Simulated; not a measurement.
# ZnF2 (model structure): converging an optical spectrum

Which mesh, basis and number of bands does the spectrum of ZnF2 (model structure) need?

Calculated with an electronic-structure code; DFT, PBE, plane-wave PAW, default files, scalar-relativistic, independent-particle optical response without local fields.

## Step 1: Starting point

The cell holds 3 atoms: 1 Zn and 2 F. Cell: a = 2.781 Å, b = 2.781 Å, c = 27.809 Å, α = 90.0°, β = 90.0°, γ = 90.0°. All Cl replaced by F in a single layer of ZnCl2. Vacuum lies along c. The height across the vacuum is the one that the program set for its solve, not the one typed.

## Step 2: Relaxation

Spectra hang on bond lengths, so the cell is first brought to its minimum.

File input.yaml:

```yaml
crystal:
  lattice:
    - [2.78067485, 0.0, 0.0]
    - [0.0, 2.78067485, 0.0]
    - [0.0, 0.0, 18.6675]
  atoms:
    - { symbol: Zn, position: [0.0, 0.0, 0.5] }
    - { symbol: F, position: [0.5, 0.0, 0.55369536] }
    - { symbol: F, position: [0.0, 0.5, 0.44630464] }
  periodic: [true, true, false]
kpoints:
  mp_grid: { grid: [8, 8, 1] }
scf:
  occupations: { method: fermi_dirac, width: 0.05 }
hamiltonian:
  xc: pbe
  pseudopotentials: { kind: paw }
output:
  forces: true
  stress: true
relax:
  f_tol: 0.02
  max_steps: 50
  cell: {}
```

On the command line:

```console
dft run input.yaml --threads 4 --pin off --max-ram 8192MiB --backend cpu --events-out ev --progress --plain --runs-dir out
```

Numbers of over 12 decimals in the logs are rounded to 6 here.

Output:

```text
[...]
--- Relaxed structure (12 steps of the walk, 12 accepted, 4 SCFs on fresh bases) ---
  F+E_penalty+E_count = -4936.71081003 eV   max|allowed force component| = 6.079e-4 eV/Å   (the final SCF, on the basis selected at the relaxed cell)
  cell:  # Å, volume = 322.5915 Å³
    - [3.405888, 0, 0]
    - [0, 3.405888, 0.0]
    - [0, 0.0, 27.809433]
  atoms:
    - { symbol: Zn, position: [0, 0, 0.335633] }
    - { symbol: F, position: [0.5, 0, 0.368630] }
    - { symbol: F, position: [0, 0.5, 0.302635] }
[key lines of the parts left out:]
SCF converged after 6 iterations
Free energy (F): -4936.710810 eV
Fermi energy:    -6.435438 eV
P = ½ c Tr σ = 0.0136 N/m
```

It took 36 s on 4 threads of Arm Neoverse N1, shared host; peak memory 0.52 GiB; 2.3 min of CPU time.

The relaxation ends with a largest force component of 6.1e-4 eV/Å.

## Step 3: Ground state and bands

The self-consistent density comes first; it also tells whether there is a gap, which decides the occupations and the need for a Drude term.

File input.yaml:

```yaml
crystal:
  lattice:
    - [3.4058883806, 0.0, 0.0]
    - [0.0, 3.4058883806, 0.0]
    - [0.0, 0.0, 16.84]
  atoms:
    - { symbol: Zn, position: [0.0, 0.0, 0.5] }
    - { symbol: F, position: [0.5, 0.0, 0.5544917511] }
    - { symbol: F, position: [0.0, 0.5, 0.4455082489] }
kpoints:
  mp_grid: { grid: [7, 7, 1] }
  band_path:
    path: [[0.5, 0.5, 0.0], [0.0, 0.0, 0.0], [0.0, 0.5, 0.0], [0.5, 0.5, 0.0]]
    npoints: 16
scf:
  occupations: { method: fermi_dirac, width: 0.05 }
  n_extra_bands: 7
hamiltonian:
  xc: pbe
  pseudopotentials: { kind: paw }
output:
  forces: true
  stress: true
  populations: true
  write_bands: true
```

Output:

```text
[...]
Crystal: 3 atoms, lattice volume = 195.345 Å³
Basis set: ecut = 420 eV, 3829 PW (Γ), exchange–correlation on 48×48×240 points (8 copies of the dense FFT grid, shifted against one another)
Bands: 20, of which v1, the nominal top of the filled ones, is band 13 counted from 1 (12 counted from 0)
[...]
k-points: 10 of 49
[...]
SCF 1 converged in 6 iterations: F = -4936.710755 eV  dr2 = 1.39e-8
[...]
SCF converged after 6 iterations
Free energy (F): -4936.710755 eV
[...]
Fermi energy:    -4.286901 eV
[...]
```

The job ended after 4.3 s (4 threads; peak memory 0.44 GiB).

There is a gap, 4.45 eV on the path, so no carriers' term is needed.

## Step 4: Spectrum

The spectrum is a sum over vertical transitions between filled and empty bands at the fixed density, so many empty bands are needed.

input.yaml, the sections that differ from step 3:

```yaml
kpoints:
  mp_grid: { grid: [7, 7, 1] }
scf:
  occupations: { method: fixed }
output:
  optics:
    e_range: [0, 15]
    de: 0.05
    sigma: 0.15
    nscf_kmesh: { grid: [16, 16, 1] }
    bands: { spectra_wanted_up_to: 15 }
# crystal, hamiltonian: as in step 3
```

Output:

```text
[...]
Crystal: 3 atoms, lattice volume = 195.345 Å³
Basis set: ecut = 420 eV, 3829 PW (Γ)
Bands: 17, of which v1, the nominal top of the filled ones, is band 13 counted from 1 (12 counted from 0)
[...]
k-points: 10 of 49
[...]
SCF 1 converged in 9 iterations: F = -4936.710861 eV  dr2 = 3.59e-12
[...]
SCF converged after 9 iterations
Free energy (F): -4936.710861 eV
[...]
Fermi energy:    -6.576139 eV
[...]
(head of the table of spectra)
# eps_inf(xx yy zz) = 1.319365 1.319365 1.272637
# eps_inf_bands = all
# eps_inf_summed_bands(xx yy zz) = 1.264690 1.264690 1.217485
# eps_inf_completed(xx yy zz) = 1.319365 1.319365 1.272637
# k_sum = mesh_cells
# eps2_relative_error = 0.0004
# eps_inf_relative_error = 0.0058
# f_sum_n_eff(xx yy zz) = 5.625602 5.625602 5.501892 of n_electrons = 26.000000
# f_sum_n_eff_momentum_only(xx yy zz) = 4.982185 4.982185 4.773790
# n_bands = 39
# n_bands_set_by = photon_energy
# valid_up_to_ev = 19.196351
# evaluated_top_ev = 44.700000
# all_electron_strengths = true
# band_completion = completed
# lanczos_steps = 9
# wanted_up_to_ev = 15.000000
# change_inside_cells = 0.0004 (estimated)
```

The job ended after 33 s (4 threads; peak memory 0.8 GiB).

Absorbance of the free sheet, E ∥ x or y against photon energy; read off at these points:

photon energy (eV), absorbance of the free sheet, E ∥ x or y (%) and a bar:
```
     4.00       0.00 
     4.50       0.17 #
     4.90       1.28 ########
     5.00       1.25 ########
     5.50       1.07 #######
     6.00       0.95 ######
     6.50       0.90 ######
     7.00       0.92 ######
     7.50       1.08 #######
     7.90       1.74 ###########
     8.00       1.64 ###########
     8.50       1.18 ########
     9.00       2.48 ################
     9.50       3.02 ####################
    10.00       2.87 ###################
    10.50       2.99 ###################
    11.00       4.36 ############################
    11.50       3.81 #########################
    12.00       3.16 #####################
    12.50       3.00 ####################
    13.00       2.97 ###################
    13.50       3.18 #####################
    14.00       3.31 ######################
    14.50       3.96 ##########################
    15.00       4.61 ##############################
```

## Step 5: K-mesh of the sum at mesh points

A plain sum over mesh points converges slowly, because sharp features of the joint density of states are sampled at few places.

Edit input.yaml of step 4 so:

```diff
@@ -21,3 +21,4 @@
     sigma: 0.15
-    nscf_kmesh: { grid: [16, 16, 1] }
+    nscf_kmesh: { grid: [7, 7, 1] }
+    kdotp_interpolation: "off"
     bands: { spectra_wanted_up_to: 15 }
```

The other runs of the series differ from it in this setting alone.

```tsv
k-mesh of the sum at mesh points	static polarisability along x (Å)	against the last (%)	curve against the last (%)	time	memory (GiB)
7×7×1	0.428	+0.01	20.3	6.9 s	0.43
9×9×1	0.428	+0.00	12.9	8.8 s	0.45
11×11×1	0.428	+0.00	10.6	11 s	0.48
16×16×1	0.428	+0.00	5.4	21 s	0.65
21×21×1	0.428	+0.00	2.3	29 s	0.8
28×28×1	0.428	+0.00	0.0	52 s	1.2
```

The curve's departure is the area between Im ε of a run and of the last, over the area under the last, as far as both reach. Times are for 4 threads of Arm Neoverse N1, shared host.

The absorbance of the free sheet has structure finer than the step of the table below, so its rows give means over 0.5 eV, whole bins alone (the curve runs from 0 to 15 eV). Peaks (eV: height): 7×7×1 9.60: 3.90, 10.10: 3.70, 10.50: 3.71, 11.05: 5.24, 11.55: 4.66, 13.05: 3.73, 14.20: 4.36; 16×16×1 4.85: 1.32, 7.85: 1.83, 11.00: 4.46; 28×28×1 7.90: 1.76, 11.05: 4.42, 14.45: 4.15.

The runs together. Absorbance of the free sheet against photon energy; means over each step:

```tsv
photon energy (eV)	7×7×1 (%)	16×16×1 (%)	28×28×1 (%)
4.0	4.3e-5	3.2e-5	4.0e-5
4.5	0.397	0.342	0.345
5.0	1.30	1.22	1.22
5.5	0.963	1.04	1.07
6.0	0.987	0.956	0.959
6.5	0.960	0.929	0.900
7.0	0.633	0.944	0.924
7.5	1.36	1.13	1.15
8.0	1.37	1.54	1.56
8.5	1.40	1.26	1.26
9.0	2.69	2.50	2.48
9.5	2.86	3.06	3.07
10.0	2.99	2.93	2.91
10.5	3.04	3.03	3.06
11.0	4.01	3.99	4.00
11.5	3.92	3.84	3.80
12.0	2.82	3.27	3.24
12.5	3.27	2.96	2.99
13.0	3.17	2.99	2.95
13.5	2.67	3.12	3.09
14.0	3.41	3.25	3.33
14.5	3.86	3.90	3.85
```

Even the cheapest run, 7×7×1, lies within 1 % of the last. The whole curve is within 5 % from 21×21×1 on.

## Step 6: K-mesh with k·p interpolation

Interpolation inside the mesh's cells should converge on much coarser meshes.

Edit input.yaml of step 5 so:

```diff
@@ -21,4 +21,3 @@
     sigma: 0.15
-    nscf_kmesh: { grid: [7, 7, 1] }
-    kdotp_interpolation: "off"
+    nscf_kmesh: { grid: [6, 6, 1] }
     bands: { spectra_wanted_up_to: 15 }
```

The other runs of the series differ from it in this setting alone.

```tsv
k-mesh with k·p interpolation	static polarisability along x (Å)	against the last (%)	curve against the last (%)	time	memory (GiB)
6×6×1	0.4281	+0.03	0.1	10 s	0.63
8×8×1	0.428	+0.00	0.1	14 s	0.65
12×12×1	0.4279	-0.02	0.1	22 s	0.71
16×16×1	0.428	-0.01	0.1	33 s	0.8
22×22×1	0.428	+0.00	0.0	49 s	1.1
```

Times are for 4 threads of Arm Neoverse N1, shared host.

The runs together. Table of absorbance of the free sheet by photon energy; read off at these points:

```tsv
photon energy (eV)	6×6×1 (%)	12×12×1 (%)	22×22×1 (%)
4.00	0	0	0
4.50	0.164	0.165	0.166
4.90	1.28	1.28	1.28
5.00	1.25	1.25	1.24
5.50	1.07	1.07	1.07
6.00	0.951	0.952	0.952
6.50	0.902	0.902	0.902
7.00	0.916	0.916	0.915
7.50	1.08	1.09	1.09
7.90	1.74	1.74	1.74
8.00	1.64	1.64	1.65
8.50	1.18	1.18	1.18
9.00	2.48	2.48	2.48
9.50	3.03	3.03	3.02
10.00	2.87	2.87	2.87
10.50	3.00	3.00	2.99
11.00	4.36	4.35	4.36
11.50	3.82	3.81	3.81
12.00	3.16	3.16	3.16
12.50	3.01	3.00	3.00
13.00	2.97	2.97	2.96
13.50	3.18	3.18	3.18
14.00	3.32	3.32	3.32
14.50	3.97	3.96	3.96
15.00	4.63	4.62	4.61
```

Even the cheapest run, 6×6×1, lies within 1 % of the last. The whole curve is within 5 % from 6×6×1 on.

## Step 7: Number of bands

Each empty band adds transitions at higher energy and a little to the static response.

Edit input.yaml of step 6 so:

```diff
@@ -21,3 +21,3 @@
     sigma: 0.15
-    nscf_kmesh: { grid: [6, 6, 1] }
-    bands: { spectra_wanted_up_to: 15 }
+    nscf_kmesh: { grid: [16, 16, 1] }
+    bands: { spectra_wanted_up_to: 6 }
```

The other runs of the series differ from it in this setting alone.

```tsv
number of bands	polarisability from the summed bands alone (angstrom)	against the last (%)	time	memory (GiB)
18 bands	0.2409	-41.76	23 s	0.64
24 bands	0.3011	-27.21	26 s	0.69
39 bands	0.3547	-14.24	33 s	0.8
81 bands	0.3934	-4.89	58 s	1.1
166 bands	0.4136	+0.00	2.4 min	1.7
```

Times are for 4 threads of Arm Neoverse N1, shared host.

The runs together. The absorbance of the free sheet, 18 bands = 39 bands = 166 bands by photon energy; read off at these points:

photon energy (eV), absorbance of the free sheet, 18 bands = 39 bands = 166 bands (%) and a bar:
```
     4.20       0.00 
     4.40       0.03 #
     4.60       0.53 ############
     4.80       1.24 #############################
     4.90       1.28 ##############################
     5.00       1.25 #############################
     5.20       1.17 ###########################
     5.40       1.10 ##########################
     5.60       1.04 ########################
     5.80       0.99 #######################
     6.00       0.95 ######################
     6.20       0.93 ######################
```

The last two runs still differ by 4.9 %, so the number of bands isn't converged to 1 % within this series. With the program's estimate for the higher bands added, the runs give 0.4279 to 0.4282, so the estimate removes most of this error.

## Step 8: Basis size

The basis has to describe filled and empty states alike.

Edit input.yaml of step 7 so:

```diff
@@ -16,2 +16,4 @@
   pseudopotentials: { kind: paw }
+basis:
+  ecutwfc: 230.0
 output:
@@ -22,2 +24,2 @@
     nscf_kmesh: { grid: [16, 16, 1] }
-    bands: { spectra_wanted_up_to: 6 }
+    bands: { spectra_wanted_up_to: 15 }
```

The other runs of the series differ from it in this setting alone.

```tsv
basis size	static polarisability along x (Å)	against the last (%)	curve against the last (%)	time	memory (GiB)
230 eV	0.3954	-7.59	19.1	17 s	0.6
290 eV	0.419	-2.09	4.4	22 s	0.65
360 eV	0.4273	-0.15	0.7	28 s	0.73
420 eV	0.428	+0.01	0.3	33 s	0.8
520 eV	0.4279	+0.00	0.0	48 s	0.96
670 eV	0.4279	+0.00	0.0	68 s	1.2
```

Times are for 4 threads of Arm Neoverse N1, shared host.

From 360 eV on, the result stays within 1 % of the last run, at 41 % of its time. The whole curve is within 5 % from 290 eV on.

## Step 9: K-mesh of the static perturbation run

This series holds local fields and the functional's kernel, unlike the sums above. Perturbation theory needs no empty bands, but the field response converges with the mesh more slowly than the energy.

File input.yaml:

```yaml
crystal:
  lattice:
    - [3.4058883806, 0.0, 0.0]
    - [0.0, 3.4058883806, 0.0]
    - [0.0, 0.0, 16.84]
  atoms:
    - { symbol: Zn, position: [0.0, 0.0, 0.5] }
    - { symbol: F, position: [0.5, 0.0, 0.5544917511] }
    - { symbol: F, position: [0.0, 0.5, 0.4455082489] }
  periodic: [true, true, false]
kpoints:
  mp_grid: { grid: [5, 5, 1] }
scf:
  occupations: { method: fixed }
hamiltonian:
  xc: pbe
  pseudopotentials: { kind: paw }
dielectric:
  field_mesh: kpoints
```

The other runs of the series differ from it in this setting alone.

```tsv
k-mesh of the static perturbation run	static polarisability along x (Å)	against the last (%)	time	memory (GiB)
5×5×1	0.4092	-0.20	18 s	0.69
6×6×1	0.4098	-0.05	25 s	0.79
8×8×1	0.4099	-0.02	41 s	1
11×11×1	0.41	+0.00	74 s	1.4
```

Times are for 4 threads of Arm Neoverse N1, shared host.

Even the cheapest run, 5×5×1, lies within 1 % of the last.

## Step 10: What came out

```json
{
  "k-mesh of the sum at mesh points": "7×7×1 (0.4280 Å, 6.9 s)",
  "k-mesh with k·p interpolation": "6×6×1 (0.4281 Å, 10 s)",
  "number of bands": "not converged (0.4136 angstrom, 2.4 min)",
  "basis size": "360 eV (0.4273 Å, 28 s)",
  "k-mesh of the static perturbation run": "5×5×1 (0.4092 Å, 18 s)"
}
```

**Reading.** Settings that hold the static response within 1 %: basis size: 360 eV; k-mesh of the static perturbation run: 5×5×1; k-mesh with k·p interpolation: 6×6×1; k-mesh of the sum at mesh points: 7×7×1. Not converged here: number of bands (summed bands alone). The static response is most sensitive to the number of bands (summed bands alone), where the cheapest run is off by 41.8 %. For the whole curve within 5 %: k-mesh of the sum at mesh points: 21×21×1; k-mesh with k·p interpolation: 6×6×1; basis size: 290 eV. Converging each setting alone doesn't prove that they hold together. Convergence concerns the numerics only. In the base spectrum excitons and phonon-assisted transitions are missing, and so are local fields; PBE gaps are as a rule too small, which pulls the onset down and the polarisability up. In the base run ε includes the program's bounded estimate of what the bands above those summed add. In the base run the cell is 16.8 Å high, and the in-plane polarisability is (ε − 1) times that height over 4π; a run in another cell uses its own height.

[Logs are printed without paths, hosts, clocks, repeated set-up lines and the standing remarks that a program may print on its own settings, such as how far it seeks lower states.]

[Hosts, paths, dates, database ids (printed as entryN), source tags and the programs' standing remarks are cut or masked in the printed files.]
